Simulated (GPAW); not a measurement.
# Magnetic state of Cr2CuO4 from several starts, part 2 of 2

Wanted: the moments of Cr2CuO4 and the energy of each order that was tried.

GPAW 26.7.0; PBE with U = 3.5 eV on Cr d and U = 6 eV on Cu d; plane waves with GPAW's PAW setups, scalar-relativistic.

So far. Step 2 (Order 1, typed as ferro ++++++): After 19 cycles the largest moment stands at 2.85 μB.

## Step 3: Run 2 (antiferro +-+-+-)

Reversing part of the moments tests the sign of the couplings between them.

Contents of order2.py:

```python
import json
import numpy as np
from ase import Atoms
from ase.parallel import paropen, parprint
from gpaw import GPAW

atoms = Atoms(['Cr', 'Cr', 'Cr', 'Cr', 'Cu', 'Cu', 'O', 'O', 'O', 'O', 'O', 'O', 'O', 'O'],
    cell=[[-3.01435, 3.01435, 3.89015],
         [3.01435, -3.01435, 3.89015],
         [3.01435, 3.01435, -3.89015]],
    scaled_positions=[[0.875, 0.125, 0.75],
         [0.875, 0.625, 0.75],
         [0.375, 0.125, 0.25],
         [0.875, 0.125, 0.25],
         [0.5, 0.5, 0.0],
         [0.25, 0.75, 0.5],
         [0.66367, 0.37874, 0.28493],
         [0.12874, 0.34381, 0.21507],
         [0.09381, 0.37874, 0.71507],
         [0.12874, 0.91367, 0.78493],
         [0.08633, 0.87126, 0.21507],
         [0.62126, 0.33633, 0.71507],
         [0.65619, 0.87126, 0.78493],
         [0.62126, 0.90619, 0.28493]],
    pbc=True,
    magmoms=[3.0, -3.0, 3.0, -3.0, 1.0, -1.0, 0.0, 0.0, 0.0, 0.0, 0.0, 0.0, 0.0, 0.0])
atoms.calc = GPAW(mode={'name': 'pw', 'ecut': 700},
    xc='PBE',
    kpts={'size': (6, 6, 6), 'gamma': True},
    occupations={'name': 'fermi-dirac', 'width': 0.1},
    convergence={'density': 1e-05, 'energy': 1e-05},
    maxiter=200,
    setups={'Cr': ':d,3.5', 'Cu': ':d,6.0'},
    txt='order2.txt')
e = atoms.get_potential_energy(force_consistent=True)
res = {'free_energy': e, 'energy_sigma0': atoms.get_potential_energy(), 'fermi_energy': atoms.calc.get_fermi_level()}
res['moments'] = atoms.get_magnetic_moments().tolist()
res['total'] = atoms.get_magnetic_moment()
parprint('site moments (muB):', np.round(res['moments'], 3))
parprint(f"total moment: {res['total']:.3f} muB")
parprint(f'free energy: {e:.6f} eV')
atoms.calc.write('order2.gpw')
with paropen('results.json', 'w') as f:
    json.dump(res, f)
```

The run is started by

```bash
OMP_NUM_THREADS=1 mpirun -n 4 gpaw python order2.py > order2.log
```

Numbers of over 12 decimals in the logs are rounded to 6 here.

The program printed:

```text
site moments (muB): [ 2.831 -2.831  2.831 -2.831  0.819 -0.819  0.029 -0.029  0.029 -0.029
 -0.017  0.017 -0.017  0.017]
total moment: -0.000 muB
free energy: -104.598556 eV

--- order2.txt ---
Input parameters:
  mode=PW(ecut=700),
  convergence={'density': 1e-05, 'energy': 1e-05},
  kpts=MonkhorstPack(size=(6, 6, 6), gamma=True),
  maxiter=200,
  occupations=Occupations(name='fermi-dirac', width=0.1),
  setups={'Cr': ':d,3.5', 'Cu': ':d,6.0'},
  xc=XC(name='PBE')

Diagonalizing LCAO Hamiltonian
Converting LCAO to pw mode

                O
          CrCu   Cr
             OCr    O
                 O
             Cr   OCu
               O       O

                    O

Atoms  # Å, Bohr magnetons
|    | symbol |         x |         y |         z |    initial magnetic moments |
|----|--------|-----------|-----------|-----------|-----------------------------|
|  0 |     Cr |  0.000000 |  4.521525 |  0.972538 | ( 0.0000,  0.0000,  3.0000) |
|  1 |     Cr |  1.507175 |  3.014350 |  2.917613 | ( 0.0000,  0.0000, -3.0000) |
|  2 |     Cr |  0.000000 |  1.507175 |  0.972538 | ( 0.0000,  0.0000,  3.0000) |
|  3 |     Cr | -1.507175 |  3.014350 |  2.917613 | ( 0.0000,  0.0000, -3.0000) |
|  4 |     Cu |  0.000000 |  0.000000 |  3.890150 | ( 0.0000,  0.0000,  1.0000) |
|  5 |     Cu |  3.014350 |  0.000000 |  1.945075 | ( 0.0000,  0.0000, -1.0000) |
|  6 |      O |  0.000000 |  1.717757 |  2.946711 | ( 0.0000,  0.0000,  0.0000) |
|  7 |      O |  1.296593 |  0.000000 |  1.001636 | ( 0.0000,  0.0000,  0.0000) |
|  8 |      O |  3.014350 |  1.296593 | -0.943439 | ( 0.0000,  0.0000,  0.0000) |
|  9 |      O |  4.732107 |  0.000000 |  1.001636 | ( 0.0000,  0.0000,  0.0000) |
| 10 |      O |  3.014350 | -1.717757 |  2.888514 | ( 0.0000,  0.0000,  0.0000) |
| 11 |      O |  1.296593 |  3.014350 |  0.943439 | ( 0.0000,  0.0000,  0.0000) |
| 12 |      O |  3.014350 |  1.717757 |  2.888514 | ( 0.0000,  0.0000,  0.0000) |
| 13 |      O |  1.717757 |  0.000000 |  4.833589 | ( 0.0000,  0.0000,  0.0000) |

Unit cell  # Å
| periodic |         x |         y |         z |  lengths |     angles |
|----------|-----------|-----------|-----------|----------|------------|
|      yes | -3.014350 |  3.014350 |  3.890150 | 5.771125 | 117.024551 |
|      yes |  3.014350 | -3.014350 |  3.890150 | 5.771125 | 117.024551 |
|      yes |  3.014350 |  3.014350 | -3.890150 | 5.771125 |  95.235840 |

Number of symmetries: 4

BZ-sampling:
  Number of BZ points: 216
  Number of IBZ points: 46

  Monkhorst-Pack size: [6, 6, 6]
  Monkhorst-Pack shift: [0.083333, 0.083333, 0.083333]

Plane wave coefficients: 5974
Cutoff: 700.0 eV

Spin-components: 2 (collinear spins)
Bands:           61
Projectors:      76
Spin-degeneracy: 1
Datatype:        complex128

Parallelization:
  kpt:    4
  domain: 1
  band:   1

Density:
  Valence electrons: 94.0
  Components: 2
  Grid points: [36 36 36]
  Charge: 0.0  # |e|

Potential:
  Grid points: [36 36 36]

[... setups left out ...]
Reference energy: -220699.231890  # eV

eigensolver:
  PPCG
  Converge bands: occupied
  niter=2

density mixing:
  MSR1-Mixer
  Pratt-step length: 0.05
  Maximum mixing coefficient: 0.75
  Old densities: 10
  SVD Regularization: 0.005
  Good broyden scale: 1.0
  Trust region scale: 1.0
  Backstep threshold: 4.0
  History deletion threshold: 6.0
  Fourier metric: weight=20.0, sigma=0.015

occupation numbers:
  Fermi-Dirac:
    width: 0.1000  # eV

poisson solver:
  ecut: 5600.0  # eV

xc functional:
  name: PBE with 2 nearest neighbor stencil

convergence criteria:
- Maximum integral of absolute [dens]ity change: 1e-05 electrons / valence electron
- Maximum [total energy] change in last 3 cyles: 1e-05 eV / valence electron
- Maximum integral of absolute [eigenst]ate change: 4e-08 eV^2 / valence electron
maximum number of iterations: 200

SCF iterations
|iter     |      energy | eigst |  dens |  magmom |
|---------|-------------|-------|-------|---------|
|iter:   1| -104.999881 | +0.46 |       |  +0.0000|
|iter:   2| -101.315391 | -0.85 | -0.68 |  -0.0000|
|iter:   3|  -99.436268 | -0.60 | -0.78 |  -0.0000|
|iter:   4| -100.208936 | -0.57 | -0.88 |  -0.0000|
|iter:   5| -102.422698 | -1.05 | -1.04 |  +0.0000|
|iter:   6| -103.997301 | -1.53 | -1.28 |  -0.0000|
|iter:   7| -104.659484 | -1.63 | -1.55 |  -0.0000|
|iter:   8| -104.675537 | -2.56 | -1.93 |  -0.0000|
|iter:   9| -104.635897 | -2.76 | -2.10 |  -0.0000|
|iter:  10| -104.614761 | -3.19 | -2.26 |  -0.0000|
|iter:  11| -104.602862 | -3.25 | -2.39 |  -0.0000|
|iter:  12| -104.597617 | -3.22 | -2.56 |  -0.0000|
|iter:  13| -104.597990 | -4.37 | -3.19 |  -0.0000|
|iter:  14| -104.598172c| -4.89 | -3.48 |  +0.0000|
|iter:  15| -104.598246c| -5.45 | -3.84 |  -0.0000|
|iter:  16| -104.598340c| -5.65 | -3.98 |  +0.0000|
|iter:  17| -104.598444c| -5.44 | -3.99 |  -0.0000|
|iter:  18| -104.598509c| -5.53 | -3.87 |  -0.0000|
|iter:  19| -104.598542c| -5.71 | -4.03 |  +0.0000|
|iter:  20| -104.598545c| -6.31 | -4.23 |  -0.0000|
|iter:  21| -104.598546c| -6.93 | -4.46 |  +0.0000|
|iter:  22| -104.598546c| -7.64c| -4.87 |  +0.0000|
|iter:  23| -104.598546c| -7.79c| -5.06c|  -0.0000|

Converged in 23 steps
Energy contributions relative to reference atoms: (reference = -220699.231890)

Energy contributions:
  Kinetic:          75.727005
  Coulomb:         -92.988544
  Zero:              2.563281
  External:          0.000000
  Xc:              -89.900279
  Entropy:          -0.000019
  Spinorbit:         0.000000
  ----------------------------
  Free energy:    -104.598556
  Extrapolated:   -104.598546

dipole moment: (-10.020747, -3.003544, 8.400180)  # |e|*Ang

Total magnetic moment: (0.000000, 0.000000, -0.000000)

Local magnetic moments
|        x |        y |         z |
|----------|----------|-----------|
| 0.000000 | 0.000000 |  2.831035 |  # Cr   0
| 0.000000 | 0.000000 | -2.831037 |  # Cr   1
| 0.000000 | 0.000000 |  2.831035 |  # Cr   2
| 0.000000 | 0.000000 | -2.831037 |  # Cr   3
| 0.000000 | 0.000000 |  0.819496 |  # Cu   4
| 0.000000 | 0.000000 | -0.819497 |  # Cu   5
| 0.000000 | 0.000000 |  0.029490 |  # O    6
| 0.000000 | 0.000000 | -0.029488 |  # O    7
| 0.000000 | 0.000000 |  0.029490 |  # O    8
| 0.000000 | 0.000000 | -0.029488 |  # O    9
| 0.000000 | 0.000000 | -0.017152 |  # O   10
| 0.000000 | 0.000000 |  0.017152 |  # O   11
| 0.000000 | 0.000000 | -0.017152 |  # O   12
| 0.000000 | 0.000000 |  0.017152 |  # O   13

Fermi level: 6.727
Eigenvalues  # (at kpt = [0.000, 0.000, 0.000])
| band index |      eig [eV] | occ [0-1] |      eig [eV] | occ [0-1] |
|------------|---------------|-----------|---------------|-----------|
|          0 |       -12.579 |     1.000 |       -12.579 |     1.000 |
|        ... |               |           |               |           |
|         39 |         4.261 |     1.000 |         4.261 |     1.000 |
|         40 |         4.310 |     1.000 |         4.310 |     1.000 |
|         41 |         4.558 |     1.000 |         4.558 |     1.000 |
|         42 |         4.599 |     1.000 |         4.599 |     1.000 |
|         43 |         4.849 |     1.000 |         4.849 |     1.000 |
|         44 |         5.044 |     1.000 |         5.044 |     1.000 |
|         45 |         5.433 |     1.000 |         5.433 |     1.000 |
|         46 |         5.442 |     1.000 |         5.442 |     1.000 |
|         47 |         8.076 |     0.000 |         8.076 |     0.000 |
|         48 |        10.159 |     0.000 |        10.159 |     0.000 |
|         49 |        10.288 |     0.000 |        10.288 |     0.000 |
|         50 |        10.296 |     0.000 |        10.296 |     0.000 |
|         51 |        10.348 |     0.000 |        10.348 |     0.000 |
|         52 |        10.561 |     0.000 |        10.561 |     0.000 |
|         53 |        10.767 |     0.000 |        10.767 |     0.000 |
|         54 |        11.322 |     0.000 |        11.322 |     0.000 |
|        ... |               |           |               |           |
|         60 |        12.320 |     0.000 |        12.320 |     0.000 |

Gap: 2.141 eV
Transition (v -> c):
  (s=1, k=45, n=46, [0.50, 0.50, 0.50]) -> (s=0, k=45, n=47, [0.50, 0.50, 0.50])
No difference between direct/indirect transitions
```

Wall time 6.1 min (4 MPI ranks of Arm Neoverse V2, shared host); peak memory 1.9 GiB; 24 min of CPU time.

Spin moment in the augmentation sphere by atom:

| atom | spin moment in the augmentation sphere (μB) |
| --- | --- |
| Cr1 | 2.83 |
| Cr2 | -2.83 |
| Cr3 | 2.83 |
| Cr4 | -2.83 |
| Cu5 | 0.82 |
| Cu6 | -0.82 |
| O7 | 0.03 |
| O8 | -0.03 |
| O9 | 0.03 |
| O10 | -0.03 |
| O11 | -0.02 |
| O12 | 0.02 |
| O13 | -0.02 |
| O14 | 0.02 |

Read from the output:

```
magnetization : 0 μB
final state   : antiferromagnetic
```

It lies 1.24 meV a seeded atom under the first start, and its largest moment is 2.83 μB against 2.85 μB.

## Step 4: Run 3 (no spin polarisation)

This run holds no moments, which gives a state to set the others against.

nospin.py is the script of step 3 with these lines changed:

```diff
@@ -24,4 +24,3 @@
          [0.62126, 0.90619, 0.28493]],
-    pbc=True,
-    magmoms=[3.0, -3.0, 3.0, -3.0, 1.0, -1.0, 0.0, 0.0, 0.0, 0.0, 0.0, 0.0, 0.0, 0.0])
+    pbc=True)
 atoms.calc = GPAW(mode={'name': 'pw', 'ecut': 700},
@@ -33,11 +32,7 @@
     setups={'Cr': ':d,3.5', 'Cu': ':d,6.0'},
-    txt='order2.txt')
+    txt='nospin.txt')
 e = atoms.get_potential_energy(force_consistent=True)
 res = {'free_energy': e, 'energy_sigma0': atoms.get_potential_energy(), 'fermi_energy': atoms.calc.get_fermi_level()}
-res['moments'] = atoms.get_magnetic_moments().tolist()
-res['total'] = atoms.get_magnetic_moment()
-parprint('site moments (muB):', np.round(res['moments'], 3))
-parprint(f"total moment: {res['total']:.3f} muB")
 parprint(f'free energy: {e:.6f} eV')
-atoms.calc.write('order2.gpw')
+atoms.calc.write('nospin.gpw')
 with paropen('results.json', 'w') as f:
```

The run is started by

```bash
OMP_NUM_THREADS=1 mpirun -n 4 gpaw python nospin.py > nospin.log
```

The program printed:

```text
free energy: -90.870970 eV

--- nospin.txt ---
Input parameters:
  mode=PW(ecut=700),
  convergence={'density': 1e-05, 'energy': 1e-05},
  kpts=MonkhorstPack(size=(6, 6, 6), gamma=True),
  maxiter=200,
  occupations=Occupations(name='fermi-dirac', width=0.1),
  setups={'Cr': ':d,3.5', 'Cu': ':d,6.0'},
  xc=XC(name='PBE')

Diagonalizing LCAO Hamiltonian
Converting LCAO to pw mode

                O
          CrCu   Cr
[...]
|        ... |               |           |
|         39 |         5.102 |     2.000 |
|         40 |         5.500 |     2.000 |
|         41 |         5.609 |     2.000 |
|         42 |         5.609 |     2.000 |
[...]
|         52 |         8.153 |     0.000 |
|         53 |         8.567 |     0.000 |
|         54 |         9.832 |     0.000 |
|        ... |               |           |
|         60 |        10.944 |     0.000 |

No gap
No difference between direct/indirect transitions


[key lines of the parts left out:]
Free energy:     -90.870970
Converged in 58 steps
dipole moment: (-9.934673, -2.632962, 8.109714)  # |e|*Ang
Fermi level: 6.801
```

It took 5.4 min on 4 MPI ranks; peak memory 1.4 GiB.

Read from the output:

* final state: non-magnetic (no spin polarisation)

It lies 2287 meV a seeded atom over the first start.

## Step 5: The states side by side

These are free energies at a smearing of 0.1 eV, so its entropy term is in the differences. They are divided by the number of seeded atoms, so that cells of unlike size compare.

Orders:

```csv
start,final state,typed order kept,energy over the lowest (meV a seeded atom),largest site moment (μB),net moment (μB a primitive cell),mesh matched,CPU time (s)
ferro ++++++,ferrimagnetic,no,1.242,2.852,10,yes,938.5
antiferro +-+-+-,antiferromagnetic,yes,0,2.831,0,yes,1459
no spin polarisation,non-magnetic,-,2288,0,0,yes,1306
```

## Step 6: Results

| Quantity | Value |
| --- | --- |
| lowest state found | antiferromagnetic (typed antiferro +-+-+-) |
| largest site moment | 2.83 μB |
| next state | ferrimagnetic, 1.24 meV a seeded atom higher |
| run without spin seeds, over the lowest | 2288 meV a seeded atom |

**Reading.** The lowest state found is antiferromagnetic, reached from the start antiferro +-+-+-, with moments up to 2.83 μB. The two lowest states lie so close that the mesh, the functional or spin–orbit coupling could swap them. Under a U a spinless open shell is left with part-filled orbitals, which the U penalises, so its energy is no clean measure of what the moments gain. 1 start left the typed pattern (a sign turned or a seeded moment died), so such an energy belongs to the state reached, not the one typed. This is the lowest of 3 finished starts, no proof of the ground state. Under a U a part-filled d shell can order its orbitals; no such lower state was searched for, and the cell's symmetry can forbid it.

[Logs and program files are shortened in this print: banners, set-up blocks, solver, clock and traceback lines can be left out without a mark of their own.]

[Logs are printed without paths, hosts, clocks, repeated set-up lines and the standing remarks that a program may print on its own settings, such as how far it seeks lower states.]

[Hosts, paths, dates, database ids (printed as entryN), source tags and the programs' standing remarks are cut or masked in the printed files.]

[Where a cell is said to come from a database of computed structures, the database is the Materials Project.]
